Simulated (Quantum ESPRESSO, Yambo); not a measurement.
Two runs on AlN (F-43m).

The structure is cubic, space group F-43m (No. 216). Conventional cell: a = 4.368 Å, b = 4.368 Å, c = 4.368 Å, α = 90.00°, β = 90.00°, γ = 90.00°. Nearest to Al lie 4 N at 1.89 Å. N has 4 Al at 1.89 Å nearest. Farther neighbours and most contacts between anions are not listed.

```cif
data_structure
_symmetry_space_group_name_H-M 'P 1'
_symmetry_Int_Tables_number 1
_cell_length_a 3.0886
_cell_length_b 3.0886
_cell_length_c 3.0886
_cell_angle_alpha 60.000
_cell_angle_beta 60.000
_cell_angle_gamma 60.000
_cell_volume 20.83
loop_
_atom_site_label
_atom_site_type_symbol
_atom_site_fract_x
_atom_site_fract_y
_atom_site_fract_z
_atom_site_occupancy
Al1 Al 0.00000 0.00000 0.00000 1
N2 N 0.75000 0.75000 0.75000 1
```

The cell and positions are those that the Materials Project relaxed with its own functionals (PBE, PBE+U or r2SCAN), kept fixed. This is not the form that AlN usually takes at ambient conditions.

The first (Yambo, G0W0 on PBE, norm-conserving files, 8×8×8 mesh, 104 bands, screening to 231.3 eV, Godby-Needs plasmon pole) moved the gap on the mesh from 3.32 eV to 4.54 eV.

Question: What gap does the second give (Yambo, one-shot COHSEX on PBE, norm-conserving files, 8×8×8 mesh, 104 bands, screening to 231.3 eV, static)?

6.34 eV, that is +1.81 eV from the first. The static limit lacks the factor Z and usually overshoots.

In the one-shot COHSEX run levels were corrected at 2 k points alone, so a gap called «on the mesh» is the least over those, and an edge elsewhere would be missed.

Wall times in the study that this comes from, which may hold more runs than are used here (PBE, AlN, 2 atoms, k-mesh 8×8×8, cutoff 72 Ry), all on 8 MPI ranks of Arm Neoverse V1, shared host:

| program | run | bands | wall time |
| --- | --- | --- | --- |
| Quantum ESPRESSO's pw.x | SCF | – | 1.7 s |
| Quantum ESPRESSO's pw.x | states at fixed density | 249 | 25 s |

Each time is that of one step. Some steps read the files of earlier runs, which need not all be listed here.

[Paths, hosts, dates, memory and timing lines, banners, echoed tables and standing remarks are left out of the program output.]

[Logs are printed without paths, hosts, clocks, repeated set-up lines and the standing remarks that a program may print on its own settings, such as how far it seeks lower states.]

[Runs of the session that timed out or met a known fault of the program may be left out.]

[Hosts, paths, dates, database ids (printed as entryN), source tags and the programs' standing remarks are cut or masked in the printed files.]

[This study's Quantum ESPRESSO runs used version 7.5.]
